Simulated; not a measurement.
# AlN (P6_3mc): Mg_Al-H, q = 0, part 2 of 2

Wanted: the geometry of Mg_Al-H at charge 0 in AlN (P6_3mc), and the states that it brings. We take a cell of 96 host atoms with 1 Mg put on a site of the host and 1 H added.

Plane-wave PAW DFT, LDA; relaxation and single points of a defect supercell.

So far. Step 2 (Geometry, LDA): Neighbours of the added atoms: H97: N82 1.05, Al30 1.99, Al76 1.99 Å.

## Step 3: Single point on the relaxed structure

Level of this step: plane-wave PAW DFT, LDA; single point of a neutral defect supercell on the structure relaxed with LDA.

This run also reports how far each state near the gap is spread.

q0.point/input.yaml

```yaml
crystal:
  checkpoint: "../q0.relax_smeared.run"
  host: checkpoint
basis:
  ecutwfc: 750
  xc_grid: 2
hamiltonian:
  xc: lda
kpoints:
  mp_grid: { grid: [1, 1, 1] }
scf:
  occupations: { method: fermi_dirac, width: 0.01 }
  max_iter: 60
output:
  forces: true
  eigenvalues: true
  charged_corrections:
    epsilon: [4.5, 4.5, 4.73]
    static_epsilon: [8.21, 8.21, 9.77]
    defect_position: [0.5, 0.666667, 0.4395]
  eigenstates: { localisation: true }
  populations: true
  band_densities: [{ bands: [v1, v1] }, { bands: [c1, c1] }]
  write_density: true
  write_potential: true
  volumetric_format: npy
  elf: true
checkpoint:
  write: "../q0.point.run"
  compress: false
  write_wavefunctions: false
  write_every: 100000
```

Launch:

```
dft run input.yaml --threads 4 --pin off --max-ram 7536MiB --backend cpu --events-out ev --progress --plain --runs-dir out
```

Numbers of over 12 decimals in the logs are rounded to 6 here.

The program printed:

```text
[...]
crystal.checkpoint: the structure is that of <dir>, a `relax` run, at its step 7: its result, under lda at a charge of 0 e; 97 atoms read, 0 with a starting moment; no density is read with it (checkpoint.read); crystal.structure_sha256 for this input is
[...]
Crystal: 97 atoms, lattice volume = 980.230 Å³
Basis set: ecut = 750 eV, 45699 PW (Γ), exchange–correlation on 192×192×180 points (8 copies of the dense FFT grid, shifted against one another)
Bands: 293, of which v1, the nominal top of the filled ones, is band 196 counted from 1 (195 counted from 0)
Symmetry: 1 space group operations
[...]
k-points: 1
[...]
SCF iter   1: F=—  HF=-44115.454547 eV  |F-HF|=—  |Δ(HF+E_count)|=         —  Δρ=9.23e-3  dr2=9.04e-1  ethr=1.77e-3  ⟨swp⟩=6.0  Hψ=1334  notcnv=0  defer=42
[...]
SCF iter   8: F=-44115.150006 eV  HF=-44115.150006 eV  |F-HF|=7.13e-9  |Δ(HF+E_count)|=   1.02e-7  Δρ=1.09e-6  dr2=1.27e-8  ethr=2.55e-11  ⟨swp⟩=28.0  Hψ=2594  notcnv=0
SCF 1 converged in 8 iterations: F = -44115.150006 eV  dr2 = 1.27e-8
[...]
SCF converged after 8 iterations
Free energy (F): -44115.150006 eV
[...]
Internal energy: -44115.150006 eV  (E = F + TS)
E sigma→0 (E₀):  -44115.150006 eV
Fermi energy:    9.366271 eV
[...]
--- Forces (eV/Å), atoms counted from 1 ---
  atom   1  Al    -0.00006949     0.00076344    -0.00052139
  atom   2  Al     0.00049320     0.00063868    -0.00042472
  [... 27 atoms left out ...]
  atom  30  Al     0.00005608    -0.00113847     0.00249698
  [... 2 atoms left out ...]
  atom  33  N      0.00070621     0.00040898    -0.00090347
  [... 39 atoms left out ...]
  atom  73  Al     0.00088959     0.00078566    -0.00114811
  [... 2 atoms left out ...]
  atom  76  Al    -0.00124038     0.00093340     0.00302166
  atom  77  Mg    -0.00634898    -0.00316761    -0.00324331
  [... 1 atom left out ...]
  atom  79  N      0.00066589     0.00016056    -0.00108671
  atom  80  N      0.00057969     0.00022254     0.00191959
  [... 1 atom left out ...]
  atom  82  N      0.00504399     0.00176323     0.00106609
  [... 8 atoms left out ...]
  atom  91  N      0.00053027     0.00055204    -0.00025857
  [... 5 atoms left out ...]
  atom  97  H      0.00162031     0.00227301    -0.00034566
  max |Σ_I F_I| component: 1.78e-5 eV/Å
--- Band table (eV) ---
[...]
--- Löwdin populations: 97 sites ---
  site symbol       q [e]
     0     Al      1.9189
     1     Al      1.9191
  [... 27 atoms left out ...]
    29     Al      1.9303
  [... 2 atoms left out ...]
    32      N      6.0195
  [... 39 atoms left out ...]
    72     Al      1.9409
  [... 2 atoms left out ...]
    75     Al      1.9303
    76     Mg      8.3766
  [... 1 atom left out ...]
    78      N      6.0195
    79      N      6.0209
  [... 1 atom left out ...]
    81      N      5.9965
  [... 8 atoms left out ...]
    90      N      6.0159
  [... 5 atoms left out ...]
    96      H      0.6985
  spilling = 0.008104 (of n_electrons = 392.000000)
--- Band densities, each state counted as filled ---
  window                                       electrons  max residual (eV)  cut levels
  bands: [v1, v1]                               2.000000             2.5e-9           0
  bands: [c1, c1]                               2.000000             8.9e-5           0
```

Wall time 8.3 s (4 threads of AMD EPYC 9R45, shared host); peak memory 2.3 GiB.

Reading the cycles: dr2 is the Hartree energy of the density residual (eV), the measure of convergence; HF is the Harris–Foulkes estimate of the energy, which meets the free energy F at convergence.

States next to the filling edge at the first k-point, on the run's own zero (eigenstates.tsv). The participation number counts the atoms that a state is spread over, of 97; bands count from 0.

```csv
spin,band,energy (eV),occupation,participation,largest share on,share
both,190,6.613,2.00,39.3,N84,0.06
both,191,6.810,2.00,38.8,N83,0.07
both,192,6.854,2.00,20.7,N92,0.18
both,193,6.912,2.00,49.3,N92,0.06
both,194,7.039,2.00,13.1,N83,0.18
both,195,7.208,2.00,30.9,N92,0.12
both,196,11.524,0.00,93.7,H97,0.02
both,197,11.983,0.00,72.4,H97,0.06
both,198,12.064,0.00,88.7,Al30,0.02
both,199,12.304,0.00,78.0,H97,0.04
both,200,12.379,0.00,87.9,Al30,0.02
```

Under LDA at the zone centre alone, the highest filled state is spread over 31 of 97 atoms, and the lowest empty one, 4.32 eV above it, is spread over 94 of 97 atoms.

Valence electrons by atom (Löwdin), nearest atoms first, with the excess over far atoms of the same element, which can also hold differences between inequivalent host sites (the log counts sites from 0):

```csv
atom,distance from the centre (Å),electrons,excess
N82,0.26,5.996,-0.019
H97,1.31,0.698,-
Mg77,1.85,8.377,-
Al76,1.99,1.930,0.010
Al30,2.00,1.930,0.010
Al73,2.03,1.941,0.020
N79,3.06,6.019,0.004
N33,3.06,6.019,0.004
```

Smooth density of the highest filled band in the ac plane at fractional y = 0.667, through the centre, with atoms of Al and N and Mg and H within 0.45 Å of it.

Ten steps, logarithmic in the rise over the least value, from '_' (0.00 Å⁻³) to '@' (0.28 Å⁻³), each cell a mean:
```
**==..________________..::==****::____________________..::++
**--..____________________..==##++::____________________..==
**==::____________________::++**++::____________________::++
==--..____________________::----::....::::..____________..--
....____......______________....__::==++++==::..__________..
______..----::..________________..--**%%%%**--..____________
______..==++::..__________________::++%%@@++::______________
______..--==::__________________....==%%@@##--..____________
______..--==--..______________....--++%%@@##==::____________
______..::::::..________________..::==++**++--..____________
....______..______________________..::::::::..____________..
==--..__________________..::::..__________..__________....--
**--..__________________..--==::______::--........______..==
++::______________________::--::________..__....________..==
++--..____________________::==--..______________________::++
--::..____________________..::::..______________________..--
....________________________....______......______________..
______..::::..______________________..::--::________________
______..--==::______________________..--==::________________
________::--..________________________--==::________________
______..::--::______________________..--==--..______________
________..::..______________________..::::..________________
....____________________..::::::..______..________________..
==--..________________..::--++++::____________________..::==
```
Columns run along a (10.7 Å), rows up along c (9.9 Å). Atoms in or near the plane, at fractional coordinates: Al at (0.00, 0.25), Al at (0.17, 0.50), N at (0.17, 0.19), N at (0.00, 0.44), Al at (0.00, 0.75), Al at (0.17, 0.00), N at (0.17, 0.69), N at (0.00, 0.94), Al at (0.50, 0.23), Mg at (0.66, 0.50), N at (0.67, 0.19), N at (0.48, 0.43), Al at (0.50, 0.75), Al at (0.67, 0.00) and more.

Smooth density of the lowest empty band in the ac plane at fractional y = 0.667, through the centre, with atoms of Al and N and Mg and H within 0.45 Å of it.

Ten steps, logarithmic in the rise over the least value, from '0' (0.02 × 1e-2 Å⁻³) to '9' (4.17 × 1e-2 Å⁻³), each cell a mean:
```
873012223332057862011223332047
873023333332058873023333333047
541133334444215640134444444214
000123345555431000123345555430
111100245566553110000245555542
110144224555542110244124555542
110478622444442211577513444431
320478731333344431588621333323
331156411233344542256401333233
333201002333334554301002333323
013320123332212455420023333210
420111123331023134433123333103
863012233442478512333112332047
873033445565599741332222332047
641134456787478731344333443115
001233456787523202333334444420
111101356777641022211134555442
110145335676642111144213454432
220479733555432100578621344332
431379841344333320588630233233
443146511333333431256411233234
344311012333323333211012333323
123431133333210023321233333210
421221233332014421221233333114
```
Columns run along a (10.7 Å), rows up along c (9.9 Å). Atoms in or near the plane, at fractional coordinates: Al at (0.00, 0.25), Al at (0.17, 0.50), N at (0.17, 0.19), N at (0.00, 0.44), Al at (0.00, 0.75), Al at (0.17, 0.00), N at (0.17, 0.69), N at (0.00, 0.94), Al at (0.50, 0.23), Mg at (0.66, 0.50), N at (0.67, 0.19), N at (0.48, 0.43), Al at (0.50, 0.75), Al at (0.67, 0.00) and more.

Electrostatic potential energy in the ac plane at fractional y = 0.667, through the centre, with atoms of Al and N and Mg and H within 0.45 Å of it. With pseudopotentials it is smooth inside the atoms' cores, unlike the true potential.

Ten even steps from '_' (-52 eV) to '@' (12 eV), each cell a mean:
```
..==######%%####@@@@@@@@@@##..__==######%%####@@@@@@@@@@##::
__--%%%%##**##%%@@@@@@@@@@**..__--%%%%##**##%%@@@@@@@@@@##..
==##@@@@@@%%@@@@@@@@@@@@@@%%**++##@@@@%%%%@@@@@@@@@@@@@@%%++
##%%@@@@@@@@@@@@@@@@@@@@@@%%%%##%%@@@@@@@@@@@@@@@@@@@@@@@@%%
####%%@@@@@@@@@@@@@@@@@@%%########%%@@@@@@@@@@@@@@@@@@%%####
%%####%%%%##%%@@@@@@@@@@%%**%%@@####%%****%%@@@@@@@@@@%%**%%
%%######::..==%%@@@@@@@@%%####%%####**..__==%%@@@@@@@@%%####
**##%%**..__--%%@@@@@@@@@@%%######%%**..__==@@@@@@@@@@@@%%##
%%@@@@%%++==##@@@@@@@@@@@@@@@@%%@@@@@@##**%%@@@@@@@@@@@@@@%%
@@@@@@%%%%##%%@@@@@@@@@@@@@@@@@@@@@@@@%%%%@@@@@@@@@@@@@@@@@@
@@@@%%######**%%@@@@@@@@@@@@@@@@@@@@##==--**%%@@@@@@@@@@@@@@
##%%%%##%%%%####%%@@@@@@@@@@%%@@@@%%++____::##@@@@@@@@@@@@%%
..==######%%####@@@@@@@@%%==..==%%%%++____--##@@@@@@@@@@##::
__--%%%%##**##%%@@@@%%++==..__..##@@%%**++##@@@@@@@@@@@@**..
==##@@@@@@%%@@@@@@@@##::====::==%%@@@@@@@@@@@@@@@@@@@@@@%%++
##%%@@@@@@@@@@@@@@@@@@%%%%%%%%%%%%@@@@@@@@@@@@@@@@@@@@@@@@%%
####%%@@@@@@@@@@@@@@@@@@%%####**##%%@@@@@@@@@@@@@@@@@@%%####
%%####%%%%##%%@@@@@@@@@@%%**##%%####%%%%##%%@@@@@@@@@@%%**%%
%%######::..==%%@@@@@@@@%%**%%%%######::..==%%@@@@@@@@%%####
**##%%**..__--%%@@@@@@@@@@##**##**%%**..__--%%@@@@@@@@@@%%##
%%@@@@%%**==##@@@@@@@@@@@@@@%%%%%%@@%%**==##@@@@@@@@@@@@@@%%
@@@@@@@@%%##%%@@@@@@@@@@@@@@@@@@@@@@@@%%##%%@@@@@@@@@@@@@@@@
@@@@%%######**%%@@@@@@@@@@@@@@@@@@@@##**##**%%@@@@@@@@@@@@@@
##%%%%##%%%%####%%@@@@@@@@@@####%%%%##%%%%####%%@@@@@@@@@@%%
```
Columns run along a (10.7 Å; values clipped at the 3rd and 97th percentile), rows up along c (9.9 Å). Atoms in or near the plane, at fractional coordinates: Al at (0.00, 0.25), Al at (0.17, 0.50), N at (0.17, 0.19), N at (0.00, 0.44), Al at (0.00, 0.75), Al at (0.17, 0.00), N at (0.17, 0.69), N at (0.00, 0.94), Al at (0.50, 0.23), Mg at (0.66, 0.50), N at (0.67, 0.19), N at (0.48, 0.43), Al at (0.50, 0.75), Al at (0.67, 0.00) and more.

From the caveats of place-levels on the LDA run of this state at the zone centre alone, each cut to its opening words:

- charge 0: its only k-point is the zone centre, where a defect's energies can be off by tenths of an eV or more
- charge 0: its displacements don't fall off away from the defect: farther atoms stand 0.012 Å off the host's places

## Step 4: Results

| Quantity | Value |
| --- | --- |
| charge | 0 |
| total moment | none, the run has no spin polarisation |
| energy gained in the first finished relaxation of this state as set up | 4.23 eV, from the start as set up |
| largest displacement from the places given at the start | 0.29 Å |
| atoms nearest to the centre | N 0.26, H 1.31, Mg 1.85, Al 1.99, Al 2.00, Al 2.03 Å |
| highest filled state at the first k-point | spread over 31 of 97 atoms |
| lowest empty state at the first k-point | 4.32 eV above it, spread over 94 of 97 atoms |

At charge 0 the cell relaxes by 4.23 eV from its start (a figure that depends in part on that start) in its first finished relaxation; after the last one (LDA) atoms stand up to 0.29 Å from the places given at the start; at the first k-point the highest filled state is spread over 31 of 97 atoms and the lowest empty one lies 4.32 eV above it. place-levels (LDA) holds charge 0 at 0 μB. The energy fell by 4.231 eV from the randomly displaced start; against the sites as typed, H97 ends farthest off, by 0.29 Å, once the mean shift is taken out. Keep in mind: sampling at the zone centre alone can move energies of charged and open-shell states by tenths of an eV or more in cells of this size; LDA makes the gap too small and tends to spread out bound carriers.

[Logs are printed without paths, hosts, clocks, repeated set-up lines and the standing remarks that a program may print on its own settings, such as how far it seeks lower states.]

[Hosts, paths, dates, database ids (printed as entryN), source tags and the programs' standing remarks are cut or masked in the printed files.]

[A defect's name tells the site on which it was built; relaxed atoms can leave that site.]

[For some hosts the program warned that the k-mesh of the response run may be too coarse for force constants and the static dielectric constant; such warnings are not shown here.]
